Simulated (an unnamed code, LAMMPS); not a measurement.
# A frame of ionic liquid EMIM+ triflate with Li salt from 350 K (117 atoms): where an added charge goes

Does an extra electron or hole in a frame of ionic liquid EMIM+ triflate with Li salt from 350 K (117 atoms) stay spread out, or do the atoms trap it?

Main program and level: unnamed code; Kohn-Sham DFT, PBE+D3(BJ), PAW (set soft_2), plane waves.

**1. Starting point**

The cell holds 117 atoms: 29 C, 8 N, 44 H, 15 O, 5 S, 15 F and 1 Li. Cell: a = 11.155 Å, b = 11.155 Å, c = 11.155 Å, α = 90.0°, β = 90.0°, γ = 90.0°. 4 EMIM+, 5 triflate, 1 Li+ placed at random, at 1.43 g/cm³; overlaps pushed apart, then 10 ps at 700 K with Joung-Cheatham ions (J. Phys. Chem. B 112, 9020 (2008)); MMFF94 bonds, angles, torsions, charges and radii (Halgren, J. Comput. Chem. 17, 490 (1996)) in harmonic and 12-6 forms; charges of ions scaled by 0.8. Snapshot after 30 ps at 350 K and fixed volume.

What the set-up can't give: The network of contacts between molecules at the start is that of the classical potential that made the cell, and needn't be the one that DFT or experiment would give. Sampling is at Γ alone, for a cell whose shortest periodic width is 11 Å. The liquid is relaxed first, so the results are those of a frozen frame at zero temperature.

**2. Single point at the start**

A single point comes first, to see the forces before anything moves.

Input file input.yaml:

```yaml
crystal:
  lattice:
    - [11.1547, 0.0, 0.0]
    - [0.0, 11.1547, 0.0]
    - [0.0, 0.0, 11.1547]
  atoms:
    - { symbol: C, position: [0.66117, 0.03152, 0.95623] }
    - { symbol: C, position: [0.60262, 0.9522, 0.86972] }
    - { symbol: "N", position: [0.54948, 0.84982, 0.93206] }
    - { symbol: C, position: [0.44123, 0.848, 0.99613] }
    - { symbol: C, position: [0.42586, 0.7323, 0.03544] }
    - { symbol: "N", position: [0.5326, 0.67793, 0.01534] }
    - { symbol: C, position: [0.57162, 0.56284, 0.06605] }
    - { symbol: C, position: [0.59874, 0.73982, 0.93046] }
    - { symbol: H, position: [0.71736, 0.09296, 0.89798] }
    - { symbol: H, position: [0.71325, 0.97816, 0.0158] }
    - { symbol: H, position: [0.59399, 0.08484, 0.99993] }
    - { symbol: H, position: [0.53205, 0.99852, 0.81804] }
    - { symbol: H, position: [0.67296, 0.92075, 0.80722] }
    - { symbol: H, position: [0.39423, 0.92968, 0.00897] }
    - { symbol: H, position: [0.36038, 0.68527, 0.09272] }
    - { symbol: H, position: [0.49566, 0.51933, 0.10635] }
    - { symbol: H, position: [0.63823, 0.56698, 0.14249] }
    - { symbol: H, position: [0.60585, 0.50586, 0.99729] }
    - { symbol: H, position: [0.68034, 0.7114, 0.89901] }
    - { symbol: C, position: [0.77056, 0.22032, 0.57678] }
    - { symbol: C, position: [0.63039, 0.23746, 0.59668] }
    - { symbol: "N", position: [0.60871, 0.36385, 0.62814] }
    - { symbol: C, position: [0.54384, 0.39611, 0.7242] }
    - { symbol: C, position: [0.54926, 0.52104, 0.73313] }
    - { symbol: "N", position: [0.6195, 0.55973, 0.63962] }
    - { symbol: C, position: [0.67538, 0.67866, 0.61896] }
    - { symbol: C, position: [0.64534, 0.46438, 0.57132] }
    - { symbol: H, position: [0.82254, 0.23536, 0.6524] }
    - { symbol: H, position: [0.79104, 0.29035, 0.50938] }
    - { symbol: H, position: [0.7906, 0.12897, 0.54097] }
    - { symbol: H, position: [0.5886, 0.21694, 0.51251] }
    - { symbol: H, position: [0.58841, 0.18241, 0.66361] }
    - { symbol: H, position: [0.49419, 0.32678, 0.77119] }
    - { symbol: H, position: [0.48856, 0.57738, 0.77214] }
    - { symbol: H, position: [0.69167, 0.68524, 0.52096] }
    - { symbol: H, position: [0.76471, 0.67277, 0.65692] }
    - { symbol: H, position: [0.62229, 0.74885, 0.66225] }
    - { symbol: H, position: [0.70113, 0.46148, 0.49244] }
    - { symbol: C, position: [0.86356, 0.78245, 0.14461] }
    - { symbol: C, position: [0.98766, 0.79754, 0.19976] }
    - { symbol: "N", position: [0.99014, 0.73253, 0.31079] }
    - { symbol: C, position: [0.94882, 0.77687, 0.42194] }
    - { symbol: C, position: [0.9768, 0.69241, 0.5007] }
    - { symbol: "N", position: [0.01929, 0.59579, 0.4364] }
    - { symbol: C, position: [0.05541, 0.479, 0.47962] }
    - { symbol: C, position: [0.0204, 0.61974, 0.32385] }
    - { symbol: H, position: [0.8505, 0.68928, 0.12297] }
    - { symbol: H, position: [0.85344, 0.82829, 0.05446] }
    - { symbol: H, position: [0.79154, 0.82319, 0.20489] }
    - { symbol: H, position: [0.05663, 0.75481, 0.148] }
    - { symbol: H, position: [0.00782, 0.89158, 0.21307] }
    - { symbol: H, position: [0.92464, 0.8665, 0.4331] }
    - { symbol: H, position: [0.96646, 0.68038, 0.59551] }
    - { symbol: H, position: [0.11038, 0.49631, 0.56096] }
    - { symbol: H, position: [0.1062, 0.43262, 0.40618] }
    - { symbol: H, position: [0.98399, 0.41609, 0.49373] }
    - { symbol: H, position: [0.04842, 0.55806, 0.25362] }
    - { symbol: C, position: [0.50126, 0.03596, 0.32402] }
    - { symbol: C, position: [0.42537, 0.15274, 0.31666] }
    - { symbol: "N", position: [0.31348, 0.13902, 0.38347] }
    - { symbol: C, position: [0.21183, 0.09001, 0.33928] }
    - { symbol: C, position: [0.13303, 0.09255, 0.43283] }
    - { symbol: "N", position: [0.18596, 0.16369, 0.5226] }
    - { symbol: C, position: [0.12219, 0.20403, 0.62226] }
    - { symbol: C, position: [0.29655, 0.19657, 0.49169] }
    - { symbol: H, position: [0.44398, 0.96024, 0.30104] }
    - { symbol: H, position: [0.53455, 0.0186, 0.41141] }
    - { symbol: H, position: [0.58518, 0.03756, 0.27026] }
    - { symbol: H, position: [0.47452, 0.23079, 0.34427] }
    - { symbol: H, position: [0.40156, 0.17512, 0.22426] }
    - { symbol: H, position: [0.21659, 0.0451, 0.25732] }
    - { symbol: H, position: [0.04323, 0.06544, 0.45791] }
    - { symbol: H, position: [0.16214, 0.28823, 0.65659] }
    - { symbol: H, position: [0.10986, 0.13975, 0.69032] }
    - { symbol: H, position: [0.03234, 0.21948, 0.59279] }
    - { symbol: H, position: [0.35696, 0.2467, 0.54041] }
    - { symbol: O, position: [0.9129, 0.31661, 0.87502] }
    - { symbol: S, position: [0.89546, 0.44126, 0.83887] }
    [... 33 atom lines left out ...]
    - { symbol: O, position: [0.00425, 0.96317, 0.6546] }
    - { symbol: C, position: [0.12559, 0.85797, 0.8298] }
    - { symbol: F, position: [0.22556, 0.9327, 0.81025] }
    - { symbol: F, position: [0.1594, 0.75302, 0.77981] }
    - { symbol: F, position: [0.12181, 0.84938, 0.95688] }
    - { symbol: Li, position: [0.9869, 0.17778, 0.92579] }
kpoints:
  mp_grid: { grid: [1, 1, 1] }
hamiltonian:
  xc: pbe
  dispersion: d3bj
scf:
  occupations: { method: fixed }
output:
  forces: true
```

Launch:

```sh
> dft run input.yaml --threads 4 --pin off --max-ram 8192MiB --backend cpu --events-out ev --progress --plain --runs-dir out
```

Numbers of over 12 decimals in the logs are rounded to 6 here.

The log of the run:

```text
Engine: dft, aarch64-unknown-linux-gnu
Pseudopotentials: kind: paw
Pseudopotential: C, paw, valence charge 4, recommended cutoff 420 eV (normal), C.paw
Pseudopotential: N, paw, valence charge 5, recommended cutoff 420 eV (normal), N.paw
Pseudopotential: H, paw, valence charge 1, recommended cutoff 420 eV (normal), H.paw
Pseudopotential: O, paw, valence charge 6, recommended cutoff 420 eV (normal), O.paw
Pseudopotential: S, paw, valence charge 6, recommended cutoff 420 eV (normal), S.paw
Pseudopotential: F, paw, valence charge 7, recommended cutoff 420 eV (normal), F.paw
Pseudopotential: Li, paw, valence charge 3, recommended cutoff 420 eV (normal), Li.paw
[... 5 lines on functional and potentials left out ...]
Crystal: 117 atoms, lattice volume = 1387.950 Å³
Basis set: ecut = 420 eV, 27201 PW (Γ), exchange–correlation on 150×150×150 points (8 copies of the dense FFT grid, shifted against one another)
Bands: 331, of which v1, the nominal top of the filled ones, is band 214 counted from 1 (213 counted from 0)
Symmetry: 1 space group operations
Space group: P1 (ITA 1), of the structure as read, at distance tolerance 1.1e-4 Å
k-points: 1
[... 15 lines on functional and potentials left out ...]
Initial density: superposition of atomic densities (neutral atoms: chi_scale 0, normalization atom), corrected by the library's trained network
Initial wavefunctions: pseudopotential atomic-orbital guess
Functional: x = pbe(κ = 0.804, μ = 0.219515), c = pbe(β = 0.066725)
SCF iter   1: F=—  HF=-36392.903967 eV  |F-HF|=—  |Δ(HF+E_count)|=         —  Δρ=6.13e-3  dr2=5.79e-1  ethr=1.77e-3  ⟨swp⟩=4.0  Hψ=1108  notcnv=0  defer=114
preconditioner: auto → Resta (q_TF=auto, 2.243 Å⁻¹)  ε∞=2.6  [insulator: Δε(μ)=3.610 eV  Ē_g=15.879 eV  n_scr=250 (ndim 8)  ℏωp=19.8 eV  f_vac=0.274  ε∞_Penn≈2.6]
SCF iter   2: F=—  HF=-36392.757649 eV  |F-HF|=—  |Δ(HF+E_count)|=   1.46e-1  Δρ=2.80e-3  dr2=9.82e-2  ethr=1.35e-4  ⟨swp⟩=3.0  Hψ=533  notcnv=0  defer=115
SCF iter   3: F=—  HF=-36392.764259 eV  |F-HF|=—  |Δ(HF+E_count)|=   6.61e-3  Δρ=1.24e-3  dr2=2.40e-2  ethr=2.29e-5  ⟨swp⟩=2.0  Hψ=413  notcnv=0  defer=62
automatic band count: iteration 3 solves 278 bands in place of 331: the levels show a gap, and the empty bands left out lie too high to hold charge; the band table lists the bands solved (type scf.n_extra_bands for more)
SCF iter   4: F=—  HF=-36392.764743 eV  |F-HF|=—  |Δ(HF+E_count)|=   4.84e-4  Δρ=4.15e-4  dr2=2.58e-3  ethr=5.60e-6  ⟨swp⟩=2.0  Hψ=412  notcnv=0  defer=62
SCF iter   5: F=—  HF=-36392.764660 eV  |F-HF|=—  |Δ(HF+E_count)|=   8.22e-5  Δρ=2.23e-4  dr2=6.85e-4  ethr=6.04e-7  ⟨swp⟩=2.0  Hψ=417  notcnv=0  defer=62
SCF iter   6: F=—  HF=-36392.764576 eV  |F-HF|=—  |Δ(HF+E_count)|=   8.48e-5  Δρ=8.00e-5  dr2=9.17e-5  ethr=1.60e-7  ⟨swp⟩=2.0  Hψ=415  notcnv=0  defer=60
SCF iter   7: F=—  HF=-36392.763282 eV  |F-HF|=—  |Δ(HF+E_count)|=   1.29e-3  Δρ=2.61e-5  dr2=1.06e-5  ethr=2.14e-8  ⟨swp⟩=2.0  Hψ=492  notcnv=0  defer=60
SCF iter   8: F=—  HF=-36392.763282 eV  |F-HF|=—  |Δ(HF+E_count)|=   2.83e-7  Δρ=1.23e-5  dr2=1.98e-6  ethr=2.48e-9  ⟨swp⟩=2.0  Hψ=415  notcnv=0  defer=60
SCF iter   9: F=—  HF=-36392.763282 eV  |F-HF|=—  |Δ(HF+E_count)|=   4.29e-8  Δρ=4.74e-6  dr2=2.98e-7  ethr=4.62e-10  ⟨swp⟩=2.0  Hψ=415  notcnv=0  defer=60
SCF iter  10: F=-36392.763282 eV  HF=-36392.763282 eV  |F-HF|=3.22e-8  |Δ(HF+E_count)|=   9.59e-9  Δρ=2.04e-6  dr2=5.86e-8  ethr=2.34e-11  ⟨swp⟩=5.0  Hψ=901  notcnv=0
SCF 1 converged in 10 iterations: F = -36392.763282 eV  dr2 = 5.86e-8
  greatest PAW one-centre occupation: 1.000 electrons in one spin orbital (limit 2), on the Li atom at site 116 (counted from 0), in its partial waves of l = 0
SCF converged after 10 iterations
Free energy (F): -36392.763282 eV
Harris-Foulkes:  -36392.763282 eV  (|F-HF|=3.22e-8)
Internal energy: -36392.763282 eV  (E = F + TS)
E sigma→0 (E₀):  -36392.763282 eV
Fermi energy:    0.173568 eV
--- Per-component energies (eV) ---
  E_band       = -3795.871823
  E_kinetic    = 10646.801664
  E_local      = -41248.135216  (includes V_loc(G=0)·N_el)
  E_nonlocal   = 3147.081845
  E_hartree    = 15920.383223
  E_xc         = -5054.675427
  E_vxc        = -6224.168598  (∫ρ·V_xc dr)
  E_paw        = -12335.463049  (= ΣΔE_a)
  E_vpaw       = -1958.221112  (= ΣTr[D̂ρ^β])
  E_aug_tail   = 0.007981  (compensation charges beyond the density's cutoff)
  E_ewald      = -7462.077914
  E_disp       = -6.686388  (pairwise vdW)
  E_smearing   = -0.000000  (= −TS)
  E_closure    = 0.000000  (closes the sum)
  Σ components = -36392.763282   (vs F -36392.763282, Δ=0.00e0)
--- Forces (eV/Å), atoms counted from 1 ---
  atom   1  C      0.49782550     1.86331889    -1.22965107
  atom   2  C     -0.54419281    -0.58139507    -1.37757682
  atom   3  N     -0.70396251    -0.47596771    -0.93101097
  atom   4  C      0.82851575    -0.32246713    -0.87469840
  atom   5  C      0.25757136     0.63453944     1.72426740
  atom   6  N      1.52725170    -2.01946207    -1.94007088
  atom   7  C      0.03592045     0.09763113     1.07339652
  atom   8  C     -2.85023636     0.77534474     3.85520271
  atom   9  H     -0.23975063    -0.46910732     1.12006997
  atom  10  H      0.86614060    -0.06178124     0.78016621
  atom  11  H     -0.26775769     0.41624608     0.72157109
  atom  12  H      0.05923478    -0.16297526     0.08697613
  atom  13  H     -0.44293887    -0.42800767     0.09050146
  atom  14  H     -0.79845735     0.68597679    -0.14648856
[...]
atom 116  F     -0.06337186    -0.38900962    -1.67966984
  atom 117  Li     0.13650057    -0.25834071     0.46942581
  max |Σ_I F_I| component: 1.91e-4 eV/Å
```

Run time: 8.8 s. Hardware: 4 threads of Arm Neoverse V2, shared host; peak memory 1.6 GiB; 34 s of CPU time.

The r.m.s. force at the start is 1.0 eV/Å.

**3. Relaxation**

With the cell held, the atoms are moved downhill towards a nearby minimum.

Input file input.yaml:

```yaml
crystal:
  lattice:
    - [11.1547, 0.0, 0.0]
    - [0.0, 11.1547, 0.0]
    - [0.0, 0.0, 11.1547]
  atoms:
    [... the 117 atom lines of step 2 ...]
kpoints:
  mp_grid: { grid: [1, 1, 1] }
hamiltonian:
  xc: pbe
  dispersion: d3bj
scf:
  occupations: { method: fixed }
output:
  forces: true
relax:
  f_tol: 0.06
  max_steps: 150
```

The log of the run:

```text
[...]
Crystal: 117 atoms, lattice volume = 1387.950 Å³
Basis set: ecut = 420 eV, 27201 PW (Γ), exchange–correlation on 150×150×150 points (8 copies of the dense FFT grid, shifted against one another)
Bands: 331, of which v1, the nominal top of the filled ones, is band 214 counted from 1 (213 counted from 0)
Symmetry: 1 space group operations
[...]
k-points: 1
[...]
SCF iter   1: F=—  HF=-36392.903967 eV  |F-HF|=—  |Δ(HF+E_count)|=         —  Δρ=6.13e-3  dr2=5.79e-1  ethr=1.77e-3  ⟨swp⟩=4.0  Hψ=1108  notcnv=0  defer=114
[...]
SCF iter   7: F=-36392.763279 eV  HF=-36392.763282 eV  |F-HF|=3.31e-6  |Δ(HF+E_count)|=   5.29e-6  Δρ=2.59e-5  dr2=1.06e-5  ethr=2.10e-8  ⟨swp⟩=4.0  Hψ=808  notcnv=0
SCF 1 converged in 7 iterations: F = -36392.763279 eV  dr2 = 1.06e-5
[...]
relax step   1: F+E_penalty+E_count = -36392.76327889 eV  Δ(F+E_penalty+E_count) = +0.000e0 eV  max|allowed force component| = 3.856e0 eV/Å  Δτ_max = 0.0000 Å  (7 SCF iters, dr2 threshold 9.00e-5 eV, accepted)
[... from here on, the SCF cycles and remarks between the steps are left out ...]
relax step   2: F+E_penalty+E_count = -36396.83481476 eV  Δ(F+E_penalty+E_count) = -4.072e0 eV  max|allowed force component| = 2.307e0 eV/Å  Δτ_max = 0.1913 Å  (7 SCF iters, dr2 threshold 1.00e-4 eV, accepted)
relax step   3: F+E_penalty+E_count = -36398.01596352 eV  Δ(F+E_penalty+E_count) = -1.181e0 eV  max|allowed force component| = 9.030e-1 eV/Å  Δτ_max = 0.1905 Å  (7 SCF iters, dr2 threshold 1.00e-4 eV, accepted)
relax step   4: F+E_penalty+E_count = -36398.43063572 eV  Δ(F+E_penalty+E_count) = -4.147e-1 eV  max|allowed force component| = 3.761e-1 eV/Å  Δτ_max = 0.1935 Å  (7 SCF iters, dr2 threshold 1.00e-4 eV, accepted)
relax step   5: F+E_penalty+E_count = -36398.64822059 eV  Δ(F+E_penalty+E_count) = -2.176e-1 eV  max|allowed force component| = 2.975e-1 eV/Å  Δτ_max = 0.1936 Å  (8 SCF iters, dr2 threshold 2.17e-5 eV, accepted)
relax step   6: F+E_penalty+E_count = -36398.76944530 eV  Δ(F+E_penalty+E_count) = -1.212e-1 eV  max|allowed force component| = 2.864e-1 eV/Å  Δτ_max = 0.1929 Å  (8 SCF iters, dr2 threshold 1.54e-5 eV, accepted)
relax step   7: F+E_penalty+E_count = -36398.85236734 eV  Δ(F+E_penalty+E_count) = -8.292e-2 eV  max|allowed force component| = 3.602e-1 eV/Å  Δτ_max = 0.1755 Å  (7 SCF iters, dr2 threshold 5.13e-5 eV, accepted)
relax step   8: F+E_penalty+E_count = -36398.92469960 eV  Δ(F+E_penalty+E_count) = -7.233e-2 eV  max|allowed force component| = 2.834e-1 eV/Å  Δτ_max = 0.1946 Å  (6 SCF iters, dr2 threshold 1.00e-4 eV, accepted)
relax step   9: F+E_penalty+E_count = -36398.97660087 eV  Δ(F+E_penalty+E_count) = -5.190e-2 eV  max|allowed force component| = 1.973e-1 eV/Å  Δτ_max = 0.1946 Å  (6 SCF iters, dr2 threshold 4.97e-5 eV, accepted)
relax step  10: F+E_penalty+E_count = -36399.01453452 eV  Δ(F+E_penalty+E_count) = -3.793e-2 eV  max|allowed force component| = 2.705e-1 eV/Å  Δτ_max = 0.1949 Å  (7 SCF iters, dr2 threshold 1.89e-5 eV, accepted)
relax step  11: F+E_penalty+E_count = -36399.03750185 eV  Δ(F+E_penalty+E_count) = -2.297e-2 eV  max|allowed force component| = 3.113e-1 eV/Å  Δτ_max = 0.1820 Å  (6 SCF iters, dr2 threshold 3.55e-5 eV, accepted)
relax step  12: F+E_penalty+E_count = -36399.05884243 eV  Δ(F+E_penalty+E_count) = -2.134e-2 eV  max|allowed force component| = 3.822e-1 eV/Å  Δτ_max = 0.1020 Å  (6 SCF iters, dr2 threshold 9.69e-5 eV, accepted)
relax step  13: F+E_penalty+E_count = -36399.08174504 eV  Δ(F+E_penalty+E_count) = -2.290e-2 eV  max|allowed force component| = 2.667e-1 eV/Å  Δτ_max = 0.0861 Å  (6 SCF iters, dr2 threshold 1.00e-4 eV, accepted)
relax step  14: F+E_penalty+E_count = -36399.10019822 eV  Δ(F+E_penalty+E_count) = -1.845e-2 eV  max|allowed force component| = 2.332e-1 eV/Å  Δτ_max = 0.1231 Å  (7 SCF iters, dr2 threshold 3.46e-5 eV, accepted)
relax step  15: F+E_penalty+E_count = -36399.10965363 eV  Δ(F+E_penalty+E_count) = -9.455e-3 eV  max|allowed force component| = 1.981e-1 eV/Å  Δτ_max = 0.1015 Å  (6 SCF iters, dr2 threshold 2.65e-5 eV, accepted)
relax step  16: F+E_penalty+E_count = -36399.11845164 eV  Δ(F+E_penalty+E_count) = -8.798e-3 eV  max|allowed force component| = 1.949e-1 eV/Å  Δτ_max = 0.1110 Å  (7 SCF iters, dr2 threshold 2.83e-5 eV, accepted)
relax step  17: F+E_penalty+E_count = -36399.12498249 eV  Δ(F+E_penalty+E_count) = -6.531e-3 eV  max|allowed force component| = 1.799e-1 eV/Å  Δτ_max = 0.0613 Å  (6 SCF iters, dr2 threshold 2.74e-5 eV, accepted)
relax step  18: F+E_penalty+E_count = -36399.13170228 eV  Δ(F+E_penalty+E_count) = -6.720e-3 eV  max|allowed force component| = 1.051e-1 eV/Å  Δτ_max = 0.0936 Å  (6 SCF iters, dr2 threshold 2.75e-5 eV, accepted)
relax step  19: F+E_penalty+E_count = -36399.13532454 eV  Δ(F+E_penalty+E_count) = -3.622e-3 eV  max|allowed force component| = 7.284e-2 eV/Å  Δτ_max = 0.0542 Å  (7 SCF iters, dr2 threshold 3.77e-6 eV, accepted)
relax step  20: F+E_penalty+E_count = -36399.13728606 eV  Δ(F+E_penalty+E_count) = -1.962e-3 eV  max|allowed force component| = 5.214e-2 eV/Å  Δτ_max = 0.0287 Å  (8 SCF iters, accepted)
SCF converged after 8 iterations
Free energy (F): -36399.137286 eV
[...]
Internal energy: -36399.137286 eV  (E = F + TS)
E sigma→0 (E₀):  -36399.137286 eV
Fermi energy:    -0.143748 eV
[...]
--- Forces (eV/Å), atoms counted from 1 ---
  atom   1  C      0.00084522     0.00678661     0.00143193
  atom   2  C      0.00023126     0.00000870     0.00284272
  atom   3  N      0.00810634     0.00219147     0.00902896
  atom   4  C     -0.00500575    -0.00424188    -0.00164363
  atom   5  C     -0.00491134     0.00428330    -0.00863648
  atom   6  N      0.00101260    -0.00130979     0.01480724
  atom   7  C     -0.00151620     0.00247915    -0.00269152
  atom   8  C     -0.00476746     0.00380005    -0.01922477
  atom   9  H      0.00067974    -0.00119705     0.00072143
  atom  10  H     -0.00057573    -0.00193736    -0.00066665
  atom  11  H     -0.00163008    -0.00059485    -0.00227548
  atom  12  H     -0.00025799    -0.00178448    -0.00027277
  atom  13  H     -0.00155484     0.00098650     0.00086624
  atom  14  H      0.00212686    -0.00313234     0.00023532
[...]
atom 116  F      0.00075064     0.00203742    -0.00337786
  atom 117  Li     0.00105785    -0.00430908    -0.01502633
  max |Σ_I F_I| component: 2.15e-4 eV/Å
--- Relaxed structure (20 steps of the walk, 20 accepted, 0 SCFs on fresh bases) ---
  F+E_penalty+E_count = -36399.13728606 eV   max|allowed force component| = 5.214e-2 eV/Å
  atoms:
    - { symbol: C, position: [0.640629, 0.073622, 0.962527] }
    - { symbol: C, position: [0.597202, 0.972996, 0.881414] }
    - { symbol: N, position: [0.565864, 0.864831, 0.950748] }
    - { symbol: C, position: [0.462903, 0.850727, 1.018377] }
[...]
- { symbol: Li, position: [0.978867, 0.177064, 0.926576] }
```

Wall time 2.4 min (4 threads); peak memory 1.6 GiB; 9 min of CPU time.

The relaxation converged after 20 steps, 6.37 eV below its start, with a largest force component of 0.052 eV/Å.

(Part 1 of 4 ends here.)

[Logs are printed without paths, hosts, clocks, repeated set-up lines and the standing remarks that a program may print on its own settings, such as how far it seeks lower states.]

[Hosts, paths, dates, database ids (printed as entryN), source tags and the programs' standing remarks are cut or masked in the printed files.]

[The MMFF94 radii named for the starting cell were scaled by 0.96; in molecules described by MMFF94, hydrogen bound to N, O or S took a small fixed 12-6 site in their place.]
